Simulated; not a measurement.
# O_i (4-fold void) (0) in a 72-atom cell of SnO2 (P4_2/mnm), part 2 of 2

One charge state (0) of a self-interstitial in SnO2 (P4_2/mnm), run in a cell of 72 host atoms with 1 O put in.

Plane-wave PAW DFT, r2SCAN; relaxation and single points of a defect supercell.

So far. Step 2 (Geometry, r2SCAN): Among the atoms that came to bonding distance: O17–O73 1.49 Å (from 1.90).

### 3. Levels and charges at this geometry

Level of this step: plane-wave PAW DFT, r2SCAN; single point of a neutral defect supercell on the structure relaxed with r2SCAN; PAW set soft_1.

The relaxed structure is kept and the sampling changed to a 2×2×2 shifted mesh. This run also reports how far each state near the gap is spread.

The sampling is now a 2×2×2 shifted mesh.

q0.point/input.yaml

```yaml
crystal:
  checkpoint: "../q0.relax.run"
  host: checkpoint
basis:
  ecutwfc: 500
  xc_grid: 2
hamiltonian:
  xc: r2scan
  pseudopotentials: { kind: paw, paw: { folder: soft_1 } }
kpoints:
  mp_grid: { grid: [2, 2, 2], shift: [0.5, 0.5, 0.5] }
scf:
  occupations: { method: fermi_dirac, width: 0.01 }
  max_iter: 80
output:
  forces: true
  eigenvalues: true
  charged_corrections:
    epsilon: [4.6, 4.6, 4.91]
    static_epsilon: [13.48, 13.48, 10.42]
    defect_position: [0.0, 0.25, 0.75]
  eigenstates: { localisation: true }
  populations: true
  band_densities: [{ bands: [v1, v1] }, { bands: [c1, c1] }]
  write_density: true
  write_potential: true
  volumetric_format: npy
checkpoint:
  read: "../q0.relax.run"
  write: "../q0.point.run"
  compress: false
  write_wavefunctions: false
  write_every: 100000
```

Launch:

```
$ dft run input.yaml --threads 4 --pin off --max-ram 15073MiB --backend cpu --events-out ev --progress --plain --runs-dir out
```

Numbers of over 12 decimals in the logs are rounded to 6 here.

What it wrote:

```text
[...]
crystal.checkpoint: the structure is that of <dir>, a `relax` run, at its step 17: its result, under r2scan at a charge of 0 e; 73 atoms read, 0 with a starting moment; crystal.structure_sha256 for this input is
[...]
Crystal: 73 atoms, lattice volume = 869.415 Å³
Basis set: ecut = 500 eV, 22119 PW (Γ), exchange–correlation on 144×144×144 points (8 copies of the dense FFT grid, shifted against one another)
Bands: 388, of which v1, the nominal top of the filled ones, is band 315 counted from 1 (314 counted from 0)
Symmetry: 1 space group operations
[...]
k-points: 4 of 8 (time reversal used)
[...]
SCF iter   5: F=-172794.211092 eV  HF=-172794.211092 eV  |F-HF|=1.18e-8  |Δ(HF+E_count)|=   4.02e-8  Δρ=2.72e-6  dr2=4.51e-8  dr2_τ=6.05e-9  ethr=1.59e-11  ⟨swp⟩=13.5  Hψ=10774  notcnv=0
SCF 1 converged in 5 iterations: F = -172794.211092 eV  dr2 = 4.51e-8
[...]
SCF converged after 5 iterations
Free energy (F): -172794.211092 eV
[...]
Internal energy: -172794.211092 eV  (E = F + TS)
E sigma→0 (E₀):  -172794.211092 eV
Fermi energy:    10.466931 eV
[...]
--- Forces (eV/Å), atoms counted from 1 ---
  atom   1  Sn     0.00049106     0.00197307     0.00062074
  atom   2  Sn    -0.00098150    -0.00037087     0.00088976
  [... 10 atoms left out ...]
  atom  13  Sn    -0.00320457    -0.00065294    -0.00058770
  atom  14  Sn    -0.00116544     0.00014332     0.00093467
  atom  15  O      0.00551167     0.00030974     0.00260577
  [... 1 atom left out ...]
  atom  17  O     -0.01283931     0.00253729     0.00297477
  [... 14 atoms left out ...]
  atom  32  Sn    -0.00214089     0.00040796    -0.00065810
  [... 13 atoms left out ...]
  atom  46  O     -0.00317969     0.00226044    -0.00179180
  [... 2 atoms left out ...]
  atom  49  Sn    -0.00021386     0.00048579     0.00100617
  [... 2 atoms left out ...]
  atom  52  O     -0.00358072    -0.00255266     0.00216448
  [... 1 atom left out ...]
  atom  54  O     -0.00215776    -0.00185836     0.00110789
  [... 18 atoms left out ...]
  atom  73  O      0.01056468    -0.00253331    -0.00469139
  max |Σ_I F_I| component: 2.74e-3 eV/Å
--- Band table (eV) ---
[...]
[... further k-points left out ...]
--- Löwdin populations: 73 sites ---
  site symbol       q [e]
     0     Sn     12.1350
     1     Sn     12.1426
  [... 10 atoms left out ...]
    12     Sn     12.1255
    13     Sn     12.1130
    14      O      6.8642
  [... 1 atom left out ...]
    16      O      6.4691
  [... 14 atoms left out ...]
    31     Sn     12.1440
  [... 13 atoms left out ...]
    45      O      6.8568
  [... 2 atoms left out ...]
    48     Sn     12.1469
  [... 2 atoms left out ...]
    51      O      6.8587
  [... 1 atom left out ...]
    53      O      6.8578
  [... 18 atoms left out ...]
    72      O      6.4690
  spilling = 0.005036 (of n_electrons = 630.000000)
--- Band densities, each state counted as filled ---
  window                                       electrons  max residual (eV)  cut levels
  bands: [v1, v1]                               2.000000             2.6e-9           0
  bands: [c1, c1]                               2.000000             2.1e-4           0
```

It took 2.7 min on 4 threads of Arm Neoverse V2, shared host; peak memory 7.2 GiB.

Reading the cycles: dr2 is the Hartree energy of the density residual (eV), the measure of convergence; HF is the Harris–Foulkes estimate of the energy, which meets the free energy F at convergence.

Under r2SCAN at a 2×2×2 shifted mesh the largest force component on this structure is 0.01 eV/Å.

States next to the filling edge at the first k-point, on the run's own zero (eigenstates.tsv). The participation number counts the atoms that a state is spread over, of 73; bands count from 0.

| spin | band | energy (eV) | occupation | participation | largest share on | share |
| --- | --- | --- | --- | --- | --- | --- |
| both | 309 | 8.492 | 2.00 | 29.2 | O66 | 0.09 |
| both | 310 | 8.523 | 2.00 | 30.2 | O41 | 0.08 |
| both | 311 | 8.571 | 2.00 | 31.9 | O70 | 0.06 |
| both | 312 | 8.815 | 2.00 | 42.3 | O52 | 0.05 |
| both | 313 | 8.990 | 2.00 | 5.8 | O73 | 0.33 |
| both | 314 | 9.016 | 2.00 | 6.3 | O17 | 0.31 |
| both | 315 | 11.920 | 0.00 | 70.0 | Sn43 | 0.02 |
| both | 316 | 13.416 | 0.00 | 59.4 | Sn50 | 0.03 |
| both | 317 | 13.438 | 0.00 | 57.5 | Sn14 | 0.04 |
| both | 318 | 13.642 | 0.00 | 70.9 | Sn13 | 0.02 |
| both | 319 | 14.174 | 0.00 | 61.5 | Sn31 | 0.03 |

Under r2SCAN at the first k-point of a 2×2×2 shifted mesh, the highest filled state is spread over 6 of 73 atoms, and the lowest empty one, 2.90 eV above it, is spread over 70 of 73 atoms.

Löwdin populations of the atoms near the centre, and their excess over far atoms of the same element, which can also hold differences between inequivalent host sites (the log counts sites from 0):

```
atom  distance from the centre (Å)  electrons  excess
 O73                          1.15      6.469  -0.395
 O54                          1.92      6.858  -0.006
 O15                          2.06      6.864   0.001
 O52                          2.09      6.859  -0.005
Sn32                          2.50     12.144   0.003
Sn49                          2.55     12.147   0.005
Sn14                          2.56     12.113  -0.028
Sn13                          2.58     12.125  -0.016
```

Smooth density of the highest filled band in the ac plane at fractional y = 0.250, through the centre, with atoms of Sn within 0.45 Å of it.

Ten steps, logarithmic in the rise over the least value, from '0' (0.00 Å⁻³) to '9' (0.23 Å⁻³), each cell a mean:
```
000111000000000000000000000
000000000000000000000000000
000001221000000000000000000
001221231000000000000000000
002442121000000000000000000
234553110000000000000000000
479863100000000000000011001
589963000000000000000012102
467741000000000000000011101
233210000000000000000001000
000011121000000000000000000
000011222000000000000000000
000001221000000000000000000
000000110000000000000000000
000010000000000000000000000
000000000000000000000000000
000000000000000000000000000
000000000000000000000000000
000000000000000000000000000
000000110000000000000000000
000000110000000000000000000
000000000000000000000000000
000000000000000000000000000
000000000000000011000000000
```
Columns run along a (9.5 Å), rows up along c (9.6 Å). Atoms in or near the plane, at fractional coordinates: Sn at (0.25, 0.17), Sn at (0.26, 0.49), Sn at (0.25, 0.84), Sn at (0.75, 0.17), Sn at (0.75, 0.50), Sn at (0.75, 0.84).

Smooth density of the lowest empty band in the ac plane at fractional y = 0.250, through the centre, with atoms of Sn within 0.45 Å of it.

Values in units of 1e-3 Å⁻³, 13 rows by 16 columns, each cell a mean:
```
 0.2  0.2  0.8  2.8  3.6  1.7  0.5  0.3  0.3  0.2  0.8  2.6  3.1  1.2  0.3  0.3
 0.2  0.4  2.7  2.9  1.0  6.3  2.5  0.5  0.4  1.2  4.5  3.0  2.0  5.2  1.7  0.4
 0.2  0.5  1.3  4.0  2.6  5.7  2.1  0.5  0.4  1.2  4.6  3.0  2.0  5.3  1.7  0.3
 0.2  0.9  0.9  3.1  3.8  1.3  0.3  0.3  0.3  0.2  0.9  2.9  3.4  1.3  0.3  0.2
 0.4  0.7  1.2  2.6  2.1  0.5  0.1  0.2  0.3  0.1  0.4  1.4  1.9  0.5  0.1  0.2
 0.4  0.9  3.4  6.3  5.0  4.1  1.5  0.5  0.3  0.8  3.3  4.9  4.8  4.5  1.3  0.4
 0.3  1.0  4.3  2.4 -1.7  5.1  2.9  0.6  0.3  1.3  5.4  1.5 -0.7  6.1  2.3  0.5
 0.3  0.4  1.7  4.1  3.9  3.0  1.1  0.4  0.3  0.5  2.0  4.3  4.8  2.8  0.7  0.3
 0.2  0.1  0.3  1.1  1.6  0.4  0.1  0.2  0.2  0.1  0.2  0.7  1.0  0.3  0.1  0.2
 0.3  0.3  1.3  3.5  4.5  2.6  0.6  0.3  0.3  0.4  1.6  3.8  4.4  2.6  0.7  0.3
 0.3  1.1  4.2  1.0 -0.2  5.4  1.9  0.4  0.3  1.2  4.8  1.7 -0.6  5.5  2.2  0.4
 0.3  0.7  2.7  3.6  4.0  4.0  1.1  0.3  0.3  0.7  3.1  4.4  4.2  4.2  1.3  0.4
 0.2  0.1  0.4  1.4  2.0  0.6  0.1  0.2  0.2  0.1  0.4  1.4  1.8  0.6  0.1  0.2
```
Columns run along a (9.5 Å), rows up along c (9.6 Å). Atoms in or near the plane, at fractional coordinates: Sn at (0.25, 0.17), Sn at (0.26, 0.49), Sn at (0.25, 0.84), Sn at (0.75, 0.17), Sn at (0.75, 0.50), Sn at (0.75, 0.84).

Valence density in the ac plane at fractional y = 0.250, through the centre, with atoms of Sn within 0.45 Å of it. It is the smooth field of the valence electrons, not physical close to the nuclei.

Ten steps, logarithmic in the rise over the least value, from '0' (0 e/Å³) to '9' (11 e/Å³), each cell a mean:
```
001233222221000123322222210
001123554211000012344422100
000136887310000012578742100
001137998421000012699962100
012236887310000012689852100
134444554210000012356532100
246642222221000012222222100
135532122321000123322232210
123321122321000123322222100
001112333211000012344422100
000125776310000012578742100
000137998521000012699962100
000137998521000012589852100
000124676311000012356532100
001223333221000012222222100
001233222221000123322233210
001232222221000022322222210
001223443211000012344422100
000136886310000012478742100
000148997310000012699962100
000147997310000012589852100
000124664210000012356532100
001233222221000122322222100
001333222321000123322233210
```
Columns run along a (9.5 Å), rows up along c (9.6 Å). Atoms in or near the plane, at fractional coordinates: Sn at (0.25, 0.17), Sn at (0.26, 0.49), Sn at (0.25, 0.84), Sn at (0.75, 0.17), Sn at (0.75, 0.50), Sn at (0.75, 0.84).

From the caveats of place-levels on the r2SCAN run of this state at a 2×2×2 shifted mesh, each cut to its opening words:

- charge 0: its displacements don't fall off away from the defect: farther atoms stand 0.026 Å off the host's places

### 4. What came out

```json
{
  "charge": "0",
  "total moment": "none, the run has no spin polarisation",
  "energy gained in the first finished relaxation of this state as set up": "7.48 eV, from the start as set up",
  "largest displacement from the places given at the start": "1.15 Å",
  "neighbours of O73": "O 1.49, Sn 2.04, Sn 2.19, O 2.48, O 2.57, Sn 2.69 Å",
  "highest filled state at the first k-point": "spread over 6 of 73 atoms",
  "lowest empty state at the first k-point": "2.90 eV above it, spread over 70 of 73 atoms"
}
```

What this shows: At charge 0 the cell relaxes by 7.48 eV from its start (a figure that depends in part on that start) in its first finished relaxation; after the last one (r2SCAN) atoms stand up to 1.15 Å from the places given at the start; at the first k-point the highest filled state is spread over 6 of 73 atoms and the lowest empty one lies 2.90 eV above it. place-levels (r2SCAN) holds charge 0 at 0 μB (lowest) and 2 μB (1.51 eV over the lowest), and puts (+1/0) at -0.08 eV and (0/−1) at 2.39 eV (no change of the lowest state) above the valence top, with a gap of 1.80 eV. The energy fell by 7.484 eV from the randomly displaced start; against the sites as typed, O73 ends farthest off, by 1.15 Å, once the mean shift is taken out. O73 ends 1.15 Å from where it was put, so the defect's name tells the start alone. Limits: r2SCAN makes the gap too small and tends to spread out bound carriers; spin–orbit coupling, which can matter with heavy atoms, is left out.

[Logs are printed without paths, hosts, clocks, repeated set-up lines and the standing remarks that a program may print on its own settings, such as how far it seeks lower states.]

[Hosts, paths, dates, database ids (printed as entryN), source tags and the programs' standing remarks are cut or masked in the printed files.]

[A defect's name tells the site on which it was built; relaxed atoms can leave that site.]

[For some hosts the program warned that the k-mesh of the response run may be too coarse for force constants and the static dielectric constant; such warnings are not shown here.]
